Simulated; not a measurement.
# One crystal, many levels of theory: GaN (F-43m), part 2 of 2

Wanted: a ladder of band gaps for GaN (F-43m), from density functionals to G0W0.

Density functionals, hybrids and G0W0, plane waves, PAW. Known limits of the many-body steps: finite bands, screening cutoff and k mesh; no spin-orbit coupling in G0W0; d shells not analysed.

So far. Step 5 (HSE06+SOC on the 6×6×6 mesh): Over mesh and listed points the gap is 2.954 eV, direct, at k = Γ. HSE06+SOC against HSE06: 2.954 − 2.961 = −0.007 eV, with the same mesh, set of files (read in its fully relativistic form for the spin-orbit run) and cutoff, and both edges at the same k points.

In doubt: masses and optical values from hybrid runs of this build are listed as unsure (steps 7, 8), which bears on the screening that GW takes from such a start.

### 7. G0W0@HSE06, 10×10×10 mesh, 205 empty bands, screening to 250 eV, hard PAW files

This step: G0W0 on HSE06, plane waves, PAW.

input.yaml reads:

```yaml
crystal:
  lattice:
    - [0.0, 2.2535006075, 2.2535006075]
    - [2.2535006075, 0.0, 2.2535006075]
    - [2.2535006075, 2.2535006075, 0.0]
  atoms:
    - { symbol: Ga, position: [0.0, 0.0, 0.0] }
    - { symbol: "N", position: [0.75, 0.75, 0.75] }
kpoints:
  mp_grid: { grid: [10, 10, 10] }
hamiltonian:
  xc: hse06
  pseudopotentials: { kind: paw, source: dft }
scf:
  occupations: { method: fixed }
gw:
  n_empty_bands: 205
  ecut_chi: 250
  qp_bands: [v2, c2]
  qp_kpoints: band_edges
  screening: { model: contour_deformation }
```

Run with:

```bash
$ dft run input.yaml --threads 3 --pin off --max-ram 92160MiB --backend cuda --events-out ev --progress --plain --runs-dir out --devices 1 --max-vram 13GiB
```

Numbers of over 12 decimals in the logs are rounded to 6 here.

What it wrote:

```text
GPUs: using 1 of 1 available (devices: 1).
[...]
GPU FFT provider: cuFFT
GPU libraries: cuBLAS 13.8.2, cuFFT 12.4.0, cuSOLVER 12.3.4
Crystal: 2 atoms, lattice volume = 22.888 Å³
Basis set: ecut = 1020 eV, 1687 PW (Γ)
Bands: 17, of which v1, the nominal top of the filled ones, is band 13 counted from 1 (12 counted from 0)
Symmetry: 24 space group operations
[...]
k-points: 47 of 1000 (time reversal used)
[...]
1    14     14.0287   -11.4501    -3.7754   -15.3944  0.8272    14.1977    14.1975  root
     1    15     21.6470    -7.7362    -5.0795   -13.0056  0.8272    21.8373    21.8369  root
[...]
46    12      6.3253   -21.3350     3.2625   -17.6289  0.7819     5.8792     5.8817  root
    46    13      6.4499   -19.7671     2.9562   -16.3592  0.7855     5.9956     5.9982  root
    46    14     17.3078    -9.0559    -4.2775   -13.4749  0.8264    17.4494    17.4492  root
    46    15     20.2635   -10.7504    -5.4139   -16.4666  0.8042    20.5668    20.5659  root
[key lines of the parts left out:]
Free energy (F): -8799.387373 eV
Fermi energy:    10.219756 eV
```

Run time: 8.6 min. Hardware: 1 × NVIDIA H100 80GB HBM3 (shared by 6 runs) with 3 threads of AMD EPYC 7R13 (Zen 3), shared host; peak memory 11 GiB.

This step gave:

- bands summed: 218
- RPA ε∞ on this mesh (eigenvalues): 4.480, 4.480, 4.480
- plane waves in the screening matrix: 181
- G0W0 gap over the corrected points: 3.485 eV
- k of the valence top: 0, 0, 0
- k of the conduction bottom: 0, 0, 0
- starting gap on the mesh: 2.976 eV
- Z at the valence top: 0.7998
- Z at the conduction bottom: 0.8332
- least direct G0W0 gap over the corrected points: 3.485 eV

Over 18 of 47 irreducible mesh points the G0W0 gap is 3.485 eV, direct, at k = Γ. The HSE06 gap of this run on the mesh is 2.976 eV. The two states that bound the G0W0 gap lie that far apart at the start, so the correction of the gap is 3.485 − 2.976 = +0.509 eV. G0W0@HSE06 against G0W0@PBE with 218 bands (a further run, in the table below): 3.485 − 2.884 = +0.601 eV, with the same mesh, files and cutoffs, and both edges at the same k points.

### 8. G0W0@PBE0, 10×10×10 mesh, 205 empty bands, screening to 250 eV, hard PAW files

This step: G0W0 on PBE0, plane waves, PAW.

input.yaml, as its differences from that of step 7:

```diff
@@ -11,3 +11,3 @@
 hamiltonian:
-  xc: hse06
+  xc: pbe0
   pseudopotentials: { kind: paw, source: dft }
```

What it wrote:

```text
GPUs: using 1 of 1 available (devices: 1).
[...]
GPU FFT provider: cuFFT
GPU libraries: cuBLAS 13.8.2, cuFFT 12.4.0, cuSOLVER 12.3.4
Crystal: 2 atoms, lattice volume = 22.888 Å³
Basis set: ecut = 1020 eV, 1687 PW (Γ)
Bands: 17, of which v1, the nominal top of the filled ones, is band 13 counted from 1 (12 counted from 0)
Symmetry: 24 space group operations
[...]
k-points: 47 of 1000 (time reversal used)
[...]
1    14     14.3519   -11.3995    -3.7262   -15.0523  0.8363    14.2784    14.2784  root
     1    15     22.0205    -7.7375    -4.9553   -12.6321  0.8374    21.9598    21.9598  root
[...]
46    12      5.9140   -21.3429     3.1161   -18.0483  0.7953     5.7351     5.7354  root
    46    13      6.0369   -19.7835     2.8177   -16.7883  0.7985     5.8591     5.8595  root
    46    14     17.6840    -9.0423    -4.1760   -13.0885  0.8361    17.5543    17.5541  root
    46    15     20.6460   -10.7463    -5.2827   -16.0779  0.8159    20.6950    20.6950  root
[key lines of the parts left out:]
Free energy (F): -8799.489462 eV
Fermi energy:    9.852071 eV
```

It took 7.7 min on 1 × NVIDIA H100 80GB HBM3 (shared by 6 runs) with 3 threads; peak memory 11 GiB; 15 min of CPU time.

Numbers from this step:

* bands summed: 218
* RPA ε∞ on this mesh (eigenvalues): 4.194, 4.194, 4.194
* plane waves in the screening matrix: 181
* G0W0 gap over the corrected points: 3.667 eV
* k of the valence top: 0, 0, 0
* k of the conduction bottom: 0, 0, 0
* starting gap on the mesh: 3.647 eV
* Z at the valence top: 0.8099
* Z at the conduction bottom: 0.8419
* least direct G0W0 gap over the corrected points: 3.667 eV

Over 18 of 47 irreducible mesh points the G0W0 gap is 3.667 eV, direct, at k = Γ. The PBE0 gap of this run on the mesh is 3.647 eV. The two states that bound the G0W0 gap lie that far apart at the start, so the correction of the gap is 3.667 − 3.647 = +0.020 eV. G0W0@PBE0 against G0W0@HSE06 with 218 bands: 3.667 − 3.485 = +0.182 eV, with the same mesh, files and cutoffs, and both edges at the same k points.

### 9. G0W0@LDA, 10×10×10 mesh, 205 empty bands, screening to 250 eV, hard PAW files

This step: G0W0 on LDA, plane waves, PAW.

input.yaml, as its differences from that of step 8:

```diff
@@ -11,3 +11,3 @@
 hamiltonian:
-  xc: pbe0
+  xc: lda
   pseudopotentials: { kind: paw, source: dft }
```

What it wrote:

```text
GPUs: using 1 of 1 available (devices: 1).
[...]
GPU FFT provider: cuFFT
GPU libraries: cuBLAS 13.8.2, cuFFT 12.4.0, cuSOLVER 12.3.4
Crystal: 2 atoms, lattice volume = 22.888 Å³
Basis set: ecut = 1020 eV, 1687 PW (Γ)
Bands: 17, of which v1, the nominal top of the filled ones, is band 13 counted from 1 (12 counted from 0)
Symmetry: 24 space group operations
[...]
k-points: 47 of 1000 (time reversal used)
[...]
1    15     20.3019    -8.1056    -5.5737   -14.6278  0.7965    21.2652    21.2503  root
[...]
46    12      7.0540   -21.5353     3.6556   -17.0133  0.7442     6.1681     6.1875  root
    46    13      7.0800   -19.5891     3.2586   -15.5347  0.7475     6.2677     6.2842  root
    46    14     16.4180    -9.7597    -4.6043   -14.9921  0.7952    17.0519    17.0460  root
    46    15     18.7166   -11.3934    -6.0037   -18.5076  0.7665    19.8502    19.8273  root
[key lines of the parts left out:]
SCF converged after 7 iterations
Free energy (F): -8713.060873 eV
Fermi energy:    10.686345 eV
```

Wall time 4.4 min (1 × NVIDIA H100 80GB HBM3 (shared by 6 runs) with 3 threads); peak memory 2 GiB.

This step gave:

* bands summed: 218
* RPA ε∞ on this mesh (eigenvalues): 5.854, 5.854, 5.854
* plane waves in the screening matrix: 181
* G0W0 gap over the corrected points: 2.927 eV
* k of the valence top: 0, 0, 0
* k of the conduction bottom: 0, 0, 0
* starting gap on the mesh: 1.737 eV
* Z at the valence top: 0.7682
* Z at the conduction bottom: 0.8043
* least direct G0W0 gap over the corrected points: 2.927 eV

Over 18 of 47 irreducible mesh points the G0W0 gap is 2.927 eV, direct, at k = Γ. The LDA gap of this run on the mesh is 1.737 eV. The two states that bound the G0W0 gap lie that far apart at the start, so the correction of the gap is 2.927 − 1.737 = +1.190 eV. G0W0@LDA against G0W0@PBE0 with 218 bands: 2.927 − 3.667 = −0.740 eV, with the same mesh, files and cutoffs, and both edges at the same k points.

### 10. All levels together

Each gap is the least one over the points named; times are wall times on shared hosts, not benchmarks. A G0W0 time includes the run's own self-consistent start. Runs with listed points see these and the mesh alone, so an edge that moves elsewhere is missed. Rows marked * are further runs, not shown as steps, whose inputs differ from the G0W0 step on the same start in the columns given; solver thresholds can differ too.

```csv
level,mesh,"files, cutoff","bands summed, screening",points,gap (eV),valence top,conduction bottom,least direct gap (eV),time
PBE,8×8×8,"soft_1 PAW, 420 eV",-,mesh and path,1.718,Γ,Γ,1.718,6.3 s
PBE+SOC,8×8×8,"soft_1 PAW, 420 eV",-,mesh and listed points,1.715,Γ,Γ,1.715,14 s
HSE06,6×6×6,"soft_1 PAW, 420 eV",-,mesh and listed points,2.961,Γ,Γ,2.961,26 s
HSE06+SOC,6×6×6,"soft_1 PAW, 420 eV",-,mesh and listed points,2.954,Γ,Γ,2.954,38 s
G0W0@PBE*,10×10×10,"hard PAW, 1020 eV","108, 150 eV",18 of 47 irreducible mesh points,2.849,Γ,Γ,2.849,95 s
G0W0@PBE*,10×10×10,"hard PAW, 1020 eV","218, 250 eV",18 of 47 irreducible mesh points,2.884,Γ,Γ,2.884,3.2 min
G0W0@PBE,10×10×10,"hard PAW, 1020 eV","397, 380 eV",18 of 47 irreducible mesh points,2.913,Γ,Γ,2.913,7.9 min
G0W0@PBE*,12×12×12,"hard PAW, 1020 eV","108, 150 eV",23 of 72 irreducible mesh points,2.847,Γ,Γ,2.847,5.6 min
G0W0@HSE06,10×10×10,"hard PAW, 1020 eV","218, 250 eV",18 of 47 irreducible mesh points,3.485,Γ,Γ,3.485,8.6 min
G0W0@PBE0,10×10×10,"hard PAW, 1020 eV","218, 250 eV",18 of 47 irreducible mesh points,3.667,Γ,Γ,3.667,7.7 min
G0W0@LDA,10×10×10,"hard PAW, 1020 eV","218, 250 eV",18 of 47 irreducible mesh points,2.927,Γ,Γ,2.927,4.4 min
```

Computed less measured, in eV, for the reports listed at the start; nothing is added to the computed values:

```csv
row,computed (eV),3.23 eV (2022)
"PBE, gap",1.718,−1.512
"PBE+SOC, gap",1.715,−1.515
"HSE06, gap",2.961,−0.269
"HSE06+SOC, gap",2.954,−0.276
"G0W0@PBE (397 bands, 10×10×10), gap",2.913,−0.317
"G0W0@HSE06, gap",3.485,+0.255
"G0W0@PBE0, gap",3.667,+0.437
"G0W0@LDA, gap",2.927,−0.303
```

### 11. Results

```
PBE, over mesh and path                                               : 1.718 eV
PBE+SOC, over mesh and listed points                                  : 1.715 eV
HSE06, over mesh and listed points                                    : 2.961 eV
HSE06+SOC, over mesh and listed points                                : 2.954 eV
G0W0@PBE (397 bands, 10×10×10), over 18 of 47 irreducible mesh points : 2.913 eV
G0W0@HSE06, over 18 of 47 irreducible mesh points                     : 3.485 eV
G0W0@PBE0, over 18 of 47 irreducible mesh points                      : 3.667 eV
G0W0@LDA, over 18 of 47 irreducible mesh points                       : 2.927 eV
known limits                                                          : finite bands, screening cutoff and k mesh; no spin-orbit coupling in G0W0; d shells not analysed
```

**Reading.** The rows run from 1.715 eV (PBE+SOC) to 3.667 eV (G0W0@PBE0). They differ in mesh, files, plane-wave cutoff, bands and screening cutoff of G0W0 and the points over which the gap was sought as well as in level, so only pairs that share these are like for like. PBE+SOC against PBE: 1.715 − 1.718 = −0.003 eV, with the same mesh, set of files (read in its fully relativistic form for the spin-orbit run) and cutoff, and both edges at the same k points. The spin-orbit run sees mesh and listed points alone, so its gap is an upper bound: the coupling can move an edge off these points, the more so as this crystal has no centre of inversion, and the change over the zone, its sign included where it is small, is not known. HSE06+SOC against HSE06: 2.954 − 2.961 = −0.007 eV, with the same mesh, set of files (read in its fully relativistic form for the spin-orbit run) and cutoff, and both edges at the same k points. The spin-orbit run sees mesh and listed points alone, so its gap is an upper bound: the coupling can move an edge off these points, the more so as this crystal has no centre of inversion, and the change over the zone, its sign included where it is small, is not known. G0W0@HSE06 against G0W0@PBE with 218 bands: 3.485 − 2.884 = +0.601 eV, with the same mesh, files and cutoffs, and both edges at the same k points. G0W0@PBE0 against G0W0@HSE06 with 218 bands: 3.667 − 3.485 = +0.182 eV, with the same mesh, files and cutoffs, and both edges at the same k points. G0W0@LDA against G0W0@PBE0 with 218 bands: 2.927 − 3.667 = −0.740 eV, with the same mesh, files and cutoffs, and both edges at the same k points. G0W0@PBE (397 bands, 10×10×10) moves the gap of its own start on the mesh by 2.913 − 1.734 = +1.179 eV, between the same two levels. Both edges that PBE shows over mesh and path lie at k points where levels were corrected. Levels at other points were not corrected, so a lower G0W0 gap elsewhere in the zone is not ruled out. G0W0@HSE06 moves the gap of its own start on the mesh by 3.485 − 2.976 = +0.509 eV, between the same two levels. Both edges that HSE06 shows over mesh and listed points lie at k points where levels were corrected. Levels at other points were not corrected, so a lower G0W0 gap elsewhere in the zone is not ruled out. G0W0@PBE0 moves the gap of its own start on the mesh by 3.667 − 3.647 = +0.020 eV, between the same two levels. No PBE0 run over points off the mesh is shown, so for G0W0@PBE0 the gap over the whole zone is not known. G0W0@LDA moves the gap of its own start on the mesh by 2.927 − 1.737 = +1.190 eV, between the same two levels. No LDA run over points off the mesh is shown, so for G0W0@LDA the gap over the whole zone is not known. What spin-orbit coupling does to the G0W0 levels was not computed, so no sum with the G0W0 gap is formed. Against experiment, G0W0@PBE (397 bands, 10×10×10) at 2.913 eV lies −0.317 eV from 3.23 eV (2022). The differences hold parts that these runs do not separate: finite bands, cutoffs and mesh, points of the zone that were not corrected, the start of G0W0, spin-orbit coupling missing from it, static nuclei, no electron-hole attraction, a cell that is not a measured one, and what each experiment reads as the gap. How much each gives is not known from the steps shown. For G0W0@PBE: from 108 bands and 150 eV to 397 bands and 380 eV the gap moves by 2.913 − 2.849 = +0.064 eV (rung by rung 2.849, 2.884, 2.913 eV); bands and screening cutoff rise together, so their parts are not told apart. A line in one over the bands through the two highest rungs gives 2.913 + (2.913 − 2.884) × 218 / (397 − 218) = 2.948 eV, and through the pair below 2.884 + (2.884 − 2.849) × 108 / (218 − 108) = 2.918 eV. From the gaps as printed the two differ by 0.030 eV, at the edge of the 0.030 eV asked, so no limit is taken and it is not known. The other G0W0 rows are shown at one basis each (218 bands), so their distance from the limit is not known here. With the 12×12×12 mesh in place of the 10×10×10 mesh and all else as in the G0W0@PBE row with 108 bands, the gap differs by 2.847 − 2.849 = −0.002 eV, and that of the start by 1.734 − 1.734 = +0.000 eV. The G0W0 runs are scalar-relativistic. One-shot GW is known to converge slowly in bands for compounds with shallow d shells. The cell holds Ga; the filling of the d shell and its place against the gap were not analysed here. G0W0 is shown with one set of atomic data (hard PAW), so the error from the files is not known here.

[Paths, hosts, dates, memory and timing lines, banners, echoed tables and standing remarks are left out of the program output.]

[Logs are printed without paths, hosts, clocks, repeated set-up lines and the standing remarks that a program may print on its own settings, such as how far it seeks lower states.]

[Runs of the session that timed out or met a known fault of the program may be left out.]

[Cells called generated may have been cut or substituted from an entry of the Crystallography Open Database or the Materials Project.]

[Hosts, paths, dates, database ids (printed as entryN), source tags and the programs' standing remarks are cut or masked in the printed files.]

[Where an RPA ε∞ is given, it is that of the G0W0 mesh and is not shown converged in it. Names of k-points follow the symmetry that the program found, which can be lower than the space group named. Band edges on a path are those of the sampled points; other points can move an edge, and change direct to indirect where valleys lie close.]

[Hybrid gaps are those of their k-mesh and are not shown converged in it.]
